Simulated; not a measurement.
# Localised basis functions on Pnnm (COD entry) AlH3, size series (192 atoms), part 2 of 3

Aim: test how closely localised support functions follow the reference on Pnnm (COD entry) AlH3, size series (192 atoms), and at what cost. A setting counts as converged where the r.m.s. difference of forces stays under 1 % of the r.m.s. force.

Kohn-Sham DFT, PBE, PAW (set soft_2), plane waves.

The cell: 48 Al and 144 H. The Brillouin zone is sampled at Γ only, in a cell whose shortest periodic width is 11 Å.

So far. Step 5 (Support functions low): Forces differ from the reference by 0.41 meV/Å r.m.s., 0.11 % of their size, well within a tolerance of 1 %; the energy by -0.26 meV/atom. It took 2.4 times the reference's time (shared host, so rough). The two runs also began from different starting densities, which bears on cycles and time. Step 6 (Support functions high): Forces differ from the reference by 0.074 meV/Å r.m.s., 0.020 % of their size, well within a tolerance of 1 %; the energy by -0.26 meV/atom.

### Step 7. Support functions medium, spacing 0.427 Å

The grid spacing sets how fine a wave the support functions can hold. Besides, the program derives a nominal cutoff of 420 eV for this run, against the reference's 750.

This step: Kohn-Sham DFT, PBE, PAW (set soft_2), localised support functions (medium).

input.yaml

```yaml
crystal:
  lattice:
    - [10.7612, 0.0, 0.0]
    - [0.0, 14.711, 0.0]
    - [0.0, 0.0, 11.5502]
  atoms:
    [... the 192 atom lines of step 2 ...]
kpoints:
  mp_grid: { grid: [1, 1, 1] }
hamiltonian:
  xc: pbe
scf:
  occupations: { method: fixed }
  eigensolver: { kind: { support_functions: { accuracy: medium, spacing: 0.427 } } }
  max_iter: 150
output:
  forces: true
  eigenvalues: true
```

The run is started by

```bash
$ dft run input.yaml --threads 4 --pin off --max-ram 8192MiB --backend cpu --events-out ev --progress --plain --runs-dir out
```

Numbers of over 12 decimals in the logs are rounded to 6 here.

Output:

```text
[...]
Crystal: 192 atoms, lattice volume = 1828.489 Å³
Basis set: ecut = 420 eV, 35725 PW (Γ), exchange–correlation on 144×200×160 points (8 copies of the dense FFT grid, shifted against one another)
Bands: 173, of which v1, the nominal top of the filled ones, is band 144 counted from 1 (143 counted from 0)
Symmetry: 1 space group operations
k-points: 1
[...]
SCF iter   1: F=—  HF=-28036.846939 eV  |F-HF|=—  |Δ(HF+E_count)|=         —  Δρ=8.95e-2  dr2=1.22e2  ethr=1.00e-1
[...]
SCF iter   9: F=-28062.794217 eV  HF=-28062.794216 eV  |F-HF|=1.01e-6  |Δ(HF+E_count)|=   9.45e-3  Δρ=1.06e-5  dr2=3.13e-6  ethr=1.42e-8
SCF 1 converged in 9 iterations: F = -28062.832737 eV  dr2 = 3.13e-6
[...]
SCF converged after 9 iterations
[...]
Free energy (F): -28062.832737 eV
[...]
Internal energy: -28062.832737 eV  (E = F + TS)
E sigma→0 (E₀):  -28062.832737 eV
Fermi energy:    0.817957 eV
[...]
--- Forces (eV/Å), atoms counted from 1 ---
  atom   1  Al    -0.00007239     0.00061874    -0.00059077
  atom   2  Al    -0.00072236     0.00007705    -0.00023830
  atom   3  Al    -0.64039608    -0.00646474    -0.00040502
  atom   4  Al     0.64075117     0.00715343    -0.00016068
  atom   5  Al     0.60012205    -0.01382545    -0.00059527
  atom   6  Al    -0.60043750     0.01338770    -0.00064544
  atom   7  H     -0.00035670     0.00006602    -0.00026145
  atom   8  H     -0.00051704     0.00009255     0.00017172
  atom   9  H      0.51274025    -0.18484170    -0.19855378
  atom  10  H     -0.51260745     0.18504474    -0.19851318
  atom  11  H     -0.58248405    -0.18448175     0.22772907
  atom  12  H      0.58251195     0.18415244     0.22703699
  atom  13  H     -0.51297234     0.18506345     0.19891905
  atom  14  H      0.51260566    -0.18489671     0.19874525
[...]
atom 191  H     -0.09762677     0.74932919     0.00023915
  atom 192  H      0.09808633    -0.74966206     0.00012287
  max |Σ_I F_I| component: 1.47e-2 eV/Å
--- Band table (eV) ---
[...]
```

Elapsed: 28 s, on 4 threads of Arm Neoverse V2, shared host; peak memory 1.9 GiB.

The program notes that the grid leaves an egg-box force.

Forces differ from the reference by 38 meV/Å r.m.s., 10 % of their size, far over a tolerance of 1 %; the energy by +79 meV/atom and the gap by -0.037 eV. It took 1.7 times the reference's time (shared host, so rough). The two runs also began from different starting densities, which bears on cycles and time. The setting is coarser than the default on purpose.

### Step 8. Support functions medium, spacing 0.356 Å

The grid spacing sets how fine a wave the support functions can hold. Besides, the program derives a nominal cutoff of 420 eV for this run, against the reference's 750.

input.yaml, the sections that differ from step 7:

```yaml
scf:
  occupations: { method: fixed }
  eigensolver: { kind: { support_functions: { accuracy: medium, spacing: 0.356 } } }
  max_iter: 150
# crystal, kpoints, hamiltonian, output: as in step 7
```

Output:

```text
[...]
Crystal: 192 atoms, lattice volume = 1828.489 Å³
Basis set: ecut = 420 eV, 35725 PW (Γ), exchange–correlation on 144×200×160 points (8 copies of the dense FFT grid, shifted against one another)
Bands: 173, of which v1, the nominal top of the filled ones, is band 144 counted from 1 (143 counted from 0)
Symmetry: 1 space group operations
k-points: 1
[...]
SCF iter   1: F=—  HF=-28059.402538 eV  |F-HF|=—  |Δ(HF+E_count)|=         —  Δρ=9.03e-2  dr2=1.22e2  ethr=1.00e-1
[...]
SCF iter   9: F=-28076.042191 eV  HF=-28076.042190 eV  |F-HF|=8.71e-7  |Δ(HF+E_count)|=   6.73e-3  Δρ=6.01e-6  dr2=7.71e-7  ethr=3.15e-9
SCF 1 converged in 9 iterations: F = -28076.075080 eV  dr2 = 7.71e-7
[...]
SCF converged after 9 iterations
[...]
Free energy (F): -28076.075080 eV
[...]
Internal energy: -28076.075080 eV  (E = F + TS)
E sigma→0 (E₀):  -28076.075080 eV
Fermi energy:    0.781715 eV
[...]
--- Forces (eV/Å), atoms counted from 1 ---
  atom   1  Al     0.00017378     0.00018070    -0.00018298
  atom   2  Al    -0.00001909     0.00030387     0.00043842
  atom   3  Al    -0.60723327    -0.05944684    -0.00003245
  atom   4  Al     0.60553825     0.05952854     0.00026838
  atom   5  Al     0.60651232    -0.05958299    -0.00014334
  atom   6  Al    -0.60657271     0.05962887    -0.00041045
  atom   7  H      0.00064581    -0.00035493    -0.00001994
  atom   8  H      0.00019002    -0.00026249    -0.00001682
  atom   9  H      0.59299401    -0.15896750    -0.25655315
  atom  10  H     -0.59314752     0.15917191    -0.25668309
  atom  11  H     -0.59279452    -0.15918144     0.25671073
  atom  12  H      0.59300661     0.15902567     0.25658690
  atom  13  H     -0.59307929     0.15909706     0.25639517
  atom  14  H      0.59316215    -0.15885370     0.25659503
[...]
atom 191  H     -0.08905697     0.74210908     0.00016478
  atom 192  H      0.08904811    -0.74237319     0.00025131
  max |Σ_I F_I| component: 6.21e-3 eV/Å
--- Band table (eV) ---
[...]
```

Wall time 29 s (4 threads); peak memory 2 GiB.

Forces differ from the reference by 4.1 meV/Å r.m.s., 1.1 % of their size, over a tolerance of 1 %; the energy by +10.0 meV/atom and the gap by -0.0076 eV. It took 1.8 times the reference's time (shared host, so rough). The two runs also began from different starting densities, which bears on cycles and time. The setting is coarser than the default on purpose.

### Step 9. Support functions medium, spacing 0.308 Å

The grid spacing sets how fine a wave the support functions can hold. Besides, the program derives a nominal cutoff of 420 eV for this run, against the reference's 750.

input.yaml, the sections that differ from step 8:

```yaml
scf:
  occupations: { method: fixed }
  eigensolver: { kind: { support_functions: { accuracy: medium, spacing: 0.308 } } }
  max_iter: 150
# crystal, kpoints, hamiltonian, output: as in step 8
```

Output:

```text
[...]
Crystal: 192 atoms, lattice volume = 1828.489 Å³
Basis set: ecut = 420 eV, 35725 PW (Γ), exchange–correlation on 144×200×160 points (8 copies of the dense FFT grid, shifted against one another)
Bands: 173, of which v1, the nominal top of the filled ones, is band 144 counted from 1 (143 counted from 0)
Symmetry: 1 space group operations
k-points: 1
[...]
SCF iter   1: F=—  HF=-28062.186567 eV  |F-HF|=—  |Δ(HF+E_count)|=         —  Δρ=9.04e-2  dr2=1.22e2  ethr=1.00e-1
[...]
SCF iter   9: F=-28076.795674 eV  HF=-28076.795673 eV  |F-HF|=1.12e-6  |Δ(HF+E_count)|=   6.47e-3  Δρ=6.24e-6  dr2=8.51e-7  ethr=3.20e-9
SCF 1 converged in 9 iterations: F = -28076.827652 eV  dr2 = 8.51e-7
[...]
SCF converged after 9 iterations
[...]
Free energy (F): -28076.827652 eV
[...]
Internal energy: -28076.827652 eV  (E = F + TS)
E sigma→0 (E₀):  -28076.827652 eV
Fermi energy:    0.778116 eV
[...]
--- Forces (eV/Å), atoms counted from 1 ---
  atom   1  Al     0.00010766    -0.00040784     0.00021103
  atom   2  Al    -0.00025989    -0.00030323     0.00023270
  atom   3  Al    -0.60655043    -0.05652163    -0.00013951
  atom   4  Al     0.60539184     0.05680824     0.00026299
  atom   5  Al     0.60551929    -0.05684779     0.00027349
  atom   6  Al    -0.60525471     0.05688043    -0.00012163
  atom   7  H      0.00007496     0.00008831    -0.00019644
  atom   8  H     -0.00006258     0.00011332     0.00001319
  atom   9  H      0.58840649    -0.16205798    -0.25788433
  atom  10  H     -0.58823478     0.16211168    -0.25792172
  atom  11  H     -0.58802736    -0.16229742     0.25782664
  atom  12  H      0.58834747     0.16206137     0.25802009
  atom  13  H     -0.58806954     0.16232144     0.25809180
  atom  14  H      0.58835208    -0.16215575     0.25809943
[...]
atom 191  H     -0.09135235     0.74148046    -0.00003134
  atom 192  H      0.09131655    -0.74149115    -0.00000076
  max |Σ_I F_I| component: 5.49e-3 eV/Å
--- Band table (eV) ---
[...]
```

Elapsed: 33 s, on 4 threads; peak memory 2 GiB.

Forces differ from the reference by 4.2 meV/Å r.m.s., 1.1 % of their size, over a tolerance of 1 %; the energy by +6.1 meV/atom. It took 2.0 times the reference's time (shared host, so rough). The two runs also began from different starting densities, which bears on cycles and time. The setting is coarser than the default on purpose.

### Step 10. Support functions medium, spacing 0.273 Å

The grid spacing sets how fine a wave the support functions can hold. Besides, the program derives a nominal cutoff of 420 eV for this run, against the reference's 750.

input.yaml, the sections that differ from step 9:

```yaml
scf:
  occupations: { method: fixed }
  eigensolver: { kind: { support_functions: { accuracy: medium, spacing: 0.273 } } }
  max_iter: 150
# crystal, kpoints, hamiltonian, output: as in step 9
```

Output:

```text
[...]
Crystal: 192 atoms, lattice volume = 1828.489 Å³
Basis set: ecut = 420 eV, 35725 PW (Γ), exchange–correlation on 144×200×160 points (8 copies of the dense FFT grid, shifted against one another)
Bands: 173, of which v1, the nominal top of the filled ones, is band 144 counted from 1 (143 counted from 0)
Symmetry: 1 space group operations
k-points: 1
[...]
SCF iter   1: F=—  HF=-28065.485906 eV  |F-HF|=—  |Δ(HF+E_count)|=         —  Δρ=9.07e-2  dr2=1.23e2  ethr=1.00e-1
[...]
SCF iter   8: F=—  HF=-28077.870671 eV  |F-HF|=—  |Δ(HF+E_count)|=   1.03e-2  Δρ=1.77e-5  dr2=7.21e-6  ethr=4.61e-8  κ⁻¹=2.5e-7(r=6)
SCF iter   9: F=-28077.876689 eV  HF=-28077.876688 eV  |F-HF|=1.37e-6  |Δ(HF+E_count)|=   6.02e-3  Δρ=6.85e-6  dr2=1.08e-6  ethr=2.50e-9
SCF 1 converged in 9 iterations: F = -28077.908565 eV  dr2 = 1.08e-6
[...]
SCF converged after 9 iterations
[...]
Free energy (F): -28077.908565 eV
[...]
Internal energy: -28077.908565 eV  (E = F + TS)
E sigma→0 (E₀):  -28077.908565 eV
Fermi energy:    0.773760 eV
[...]
Σ components = -28077.908565   (vs F -28077.908565, Δ=0.00e0)
--- Forces (eV/Å), atoms counted from 1 ---
  atom   1  Al    -0.00052355    -0.00019620     0.00028812
  atom   2  Al     0.00063758    -0.00021864     0.00031412
  atom   3  Al    -0.60576191    -0.06072320    -0.00002023
  atom   4  Al     0.60561271     0.06164811    -0.00008285
[...]
atom 192  H      0.09162660    -0.75893117     0.00006040
  max |Σ_I F_I| component: 1.43e-2 eV/Å
--- Band table (eV) ---
[...]
```

The job ended after 32 s (4 threads; peak memory 2 GiB).

Keys that differ from the reference: basis.ecutwfc removed, support_functions.accuracy = "medium", support_functions.spacing = 0.273 and scf.max_iter = 150.

Forces differ from the reference by 0.82 meV/Å r.m.s., 0.22 % of their size, well within a tolerance of 1 %; the energy by +0.43 meV/atom. It took 1.9 times the reference's time (shared host, so rough). The two runs also began from different starting densities, which bears on cycles and time.

### Step 11. Support functions medium, spacing 0.214 Å

The grid spacing sets how fine a wave the support functions can hold. Besides, the program derives a nominal cutoff of 420 eV for this run, against the reference's 750.

input.yaml, the sections that differ from step 10:

```yaml
scf:
  occupations: { method: fixed }
  eigensolver: { kind: { support_functions: { accuracy: medium, spacing: 0.214 } } }
  max_iter: 150
# crystal, kpoints, hamiltonian, output: as in step 10
```

Output:

```text
[...]
Crystal: 192 atoms, lattice volume = 1828.489 Å³
Basis set: ecut = 420 eV, 35725 PW (Γ), exchange–correlation on 144×200×160 points (8 copies of the dense FFT grid, shifted against one another)
Bands: 173, of which v1, the nominal top of the filled ones, is band 144 counted from 1 (143 counted from 0)
Symmetry: 1 space group operations
k-points: 1
[...]
SCF iter   1: F=—  HF=-28066.701672 eV  |F-HF|=—  |Δ(HF+E_count)|=         —  Δρ=9.08e-2  dr2=1.23e2  ethr=1.00e-1
[...]
SCF iter   8: F=—  HF=-28078.004166 eV  |F-HF|=—  |Δ(HF+E_count)|=   8.63e-3  Δρ=1.68e-5  dr2=5.97e-6  ethr=4.42e-8  κ⁻¹=2.1e-7(r=6)
SCF iter   9: F=-28078.009350 eV  HF=-28078.009349 eV  |F-HF|=1.02e-6  |Δ(HF+E_count)|=   5.18e-3  Δρ=7.65e-6  dr2=1.37e-6  ethr=2.07e-9
SCF 1 converged in 9 iterations: F = -28078.039977 eV  dr2 = 1.37e-6
[...]
SCF converged after 9 iterations
[...]
Free energy (F): -28078.039977 eV
[...]
Internal energy: -28078.039977 eV  (E = F + TS)
E sigma→0 (E₀):  -28078.039977 eV
Fermi energy:    0.773150 eV
[...]
Σ components = -28078.039977   (vs F -28078.039977, Δ=0.00e0)
--- Forces (eV/Å), atoms counted from 1 ---
  atom   1  Al    -0.00024626    -0.00000347    -0.00006833
  atom   2  Al    -0.00034448     0.00009812     0.00021898
  atom   3  Al    -0.60631663    -0.05966462    -0.00011166
  atom   4  Al     0.60605273     0.06018996    -0.00027229
[...]
atom 192  H      0.09240324    -0.75744460    -0.00010000
  max |Σ_I F_I| component: 9.77e-4 eV/Å
--- Band table (eV) ---
[...]
```

Elapsed: 47 s, on 4 threads; peak memory 2.7 GiB; 3 min of CPU time.

Keys that differ from the reference: basis.ecutwfc removed, support_functions.accuracy = "medium", support_functions.spacing = 0.214 and scf.max_iter = 150.

Forces differ from the reference by 0.31 meV/Å r.m.s., 0.084 % of their size, well within a tolerance of 1 %; the energy by -0.26 meV/atom. It took 2.8 times the reference's time (shared host, so rough). The two runs also began from different starting densities, which bears on cycles and time.

### Step 12. Support functions medium, spacing 0.19 Å

The grid spacing sets how fine a wave the support functions can hold. Besides, the program derives a nominal cutoff of 420 eV for this run, against the reference's 750.

input.yaml, the sections that differ from step 11:

```yaml
scf:
  occupations: { method: fixed }
  eigensolver: { kind: { support_functions: { accuracy: medium, spacing: 0.19 } } }
  max_iter: 150
# crystal, kpoints, hamiltonian, output: as in step 11
```

Output:

```text
[...]
Crystal: 192 atoms, lattice volume = 1828.489 Å³
Basis set: ecut = 420 eV, 35725 PW (Γ), exchange–correlation on 150×240×180 points (8 copies of the dense FFT grid, shifted against one another)
Bands: 173, of which v1, the nominal top of the filled ones, is band 144 counted from 1 (143 counted from 0)
Symmetry: 1 space group operations
k-points: 1
[...]
SCF iter   1: F=—  HF=-28066.990939 eV  |F-HF|=—  |Δ(HF+E_count)|=         —  Δρ=9.08e-2  dr2=1.23e2  ethr=1.00e-1
[...]
SCF iter   8: F=—  HF=-28078.004878 eV  |F-HF|=—  |Δ(HF+E_count)|=   8.26e-3  Δρ=1.85e-5  dr2=7.26e-6  ethr=4.93e-8  κ⁻¹=2.4e-7(r=6)
SCF iter   9: F=-28078.009821 eV  HF=-28078.009820 eV  |F-HF|=1.37e-6  |Δ(HF+E_count)|=   4.94e-3  Δρ=9.07e-6  dr2=1.92e-6  ethr=2.52e-9
SCF 1 converged in 9 iterations: F = -28078.041827 eV  dr2 = 1.92e-6
[...]
SCF converged after 9 iterations
[...]
Free energy (F): -28078.041827 eV
[...]
Internal energy: -28078.041827 eV  (E = F + TS)
E sigma→0 (E₀):  -28078.041827 eV
Fermi energy:    0.773139 eV
[...]
Σ components = -28078.041827   (vs F -28078.041827, Δ=0.00e0)
--- Forces (eV/Å), atoms counted from 1 ---
  atom   1  Al    -0.00005832    -0.00007476    -0.00033078
  atom   2  Al     0.00022628     0.00012035    -0.00016705
  atom   3  Al    -0.60603765    -0.06000234    -0.00014951
  atom   4  Al     0.60616498     0.06007460    -0.00011692
[...]
atom 192  H      0.09227219    -0.75743414     0.00003210
  max |Σ_I F_I| component: 2.50e-3 eV/Å
--- Band table (eV) ---
[...]
```

The job ended after 69 s (4 threads; peak memory 3.9 GiB; 4.5 min of CPU time).

Keys that differ from the reference: basis.ecutwfc removed, support_functions.accuracy = "medium", support_functions.spacing = 0.19 and scf.max_iter = 150.

Forces differ from the reference by 0.33 meV/Å r.m.s., 0.090 % of their size, well within a tolerance of 1 %; the energy by -0.27 meV/atom. It took 4.1 times the reference's time (shared host, so rough). The two runs also began from different starting densities, which bears on cycles and time.

### Step 13. A run with a doubtful setting

The input is spoilt on purpose; the run shows how that looks.

This step: Kohn-Sham DFT, PBE, PAW (set soft_2), plane waves.

input.yaml, the sections that differ from step 12:

```yaml
scf:
  occupations: { method: fermi_dirac, width: 0.3 }
  n_extra_bands: 0
  max_iter: 80
output:
  forces: true
# crystal, kpoints, hamiltonian: as in step 12
```

Output:

```text
Error: inconsistent input (scf.n_extra_bands, scf.occupations.method): n_bands = 144 leaves no empty band above the 144 bands per channel that the deck's 288 electrons occupy, and the occupations search for the Fermi level (a smearing at a finite width, or tetrahedra): [...]
```

Run time: 0.04 s. Hardware: 4 threads; peak memory 0.064 GiB.

The input was rejected at the start.

The program's message: “Error: inconsistent input (scf.n_extra_bands, scf.occupations.method): n_bands = 144 leaves no empty band above the 144 bands per channel that the deck's 288 electrons occupy, and the occupations sear …”

The fault in the input: too few bands (scf.n_extra_bands = 0, scf.occupations.method = "fermi_dirac" and scf.occupations.width = 0.3). The fix is to take out scf.n_extra_bands.

### Step 14. Cost against change

Each row is set against the plane-wave reference (Kohn-Sham DFT, PBE, PAW (set soft_2), plane waves; r.m.s. force component 0.367 eV/Å). Energies are set beside the reference only for runs with its functional, potentials and electron count. Times are for 4 threads of Arm Neoverse V2, shared host. The reference's time includes the DOS, the stress and grids, which some other runs skip.

```csv
run,"Δ force, r.m.s. (meV/Å)",share of r.m.s. force (%),Δ energy (meV/atom),Δ gap (eV),cycles,time,host memory (GiB)
reference,-,-,-,-,7,18 s,1.9
plane waves at 750 eV (750 eV),0.399,0.109,-1.58,0,7,17 s,4.0
```

### Step 15. What each setting buys

Differences are against the run with plane waves at 750 eV (Kohn-Sham DFT, PBE, PAW (set soft_2), plane waves), whose r.m.s. force component is 0.367 eV/Å. Energies are set beside the reference only for runs with its functional, potentials and electron count. Times are for 4 threads of Arm Neoverse V2, shared host.

```
                                      run  Δ force, r.m.s. (meV/Å)  share of r.m.s. force (%)  Δ energy (meV/atom)  Δ gap (eV)  cycles     time  host memory (GiB)
                                reference                        -                          -                    -           -       7     17 s                4.0
                 support functions medium                    0.298                     0.0813               -0.258     -1.0e-4       9     45 s                2.6
                    support functions low                    0.415                      0.113               -0.258     -2.0e-4       8     41 s                2.6
                   support functions high                    0.074                     0.0203               -0.263           0      13  2.6 min                4.9
support functions medium, spacing 0.427 Å                     37.6                       10.3                 78.9     -0.0373       9     28 s                1.9
support functions medium, spacing 0.356 Å                     4.10                       1.12                 9.98     -0.0076       9     29 s                2.0
support functions medium, spacing 0.308 Å                     4.20                       1.15                 6.06     -0.0047       9     33 s                2.0
support functions medium, spacing 0.273 Å                     0.82                      0.224                0.426     -8.0e-4       9     32 s                2.0
support functions medium, spacing 0.214 Å                    0.309                     0.0844               -0.259     -1.0e-4       9     47 s                2.7
 support functions medium, spacing 0.19 Å                    0.331                     0.0903               -0.268     -1.0e-4       9     69 s                3.9
```

(Part 2 of 3 ends here.)

[Logs are printed without paths, hosts, clocks, repeated set-up lines and the standing remarks that a program may print on its own settings, such as how far it seeks lower states.]

[Hosts, paths, dates, database ids (printed as entryN), source tags and the programs' standing remarks are cut or masked in the printed files.]
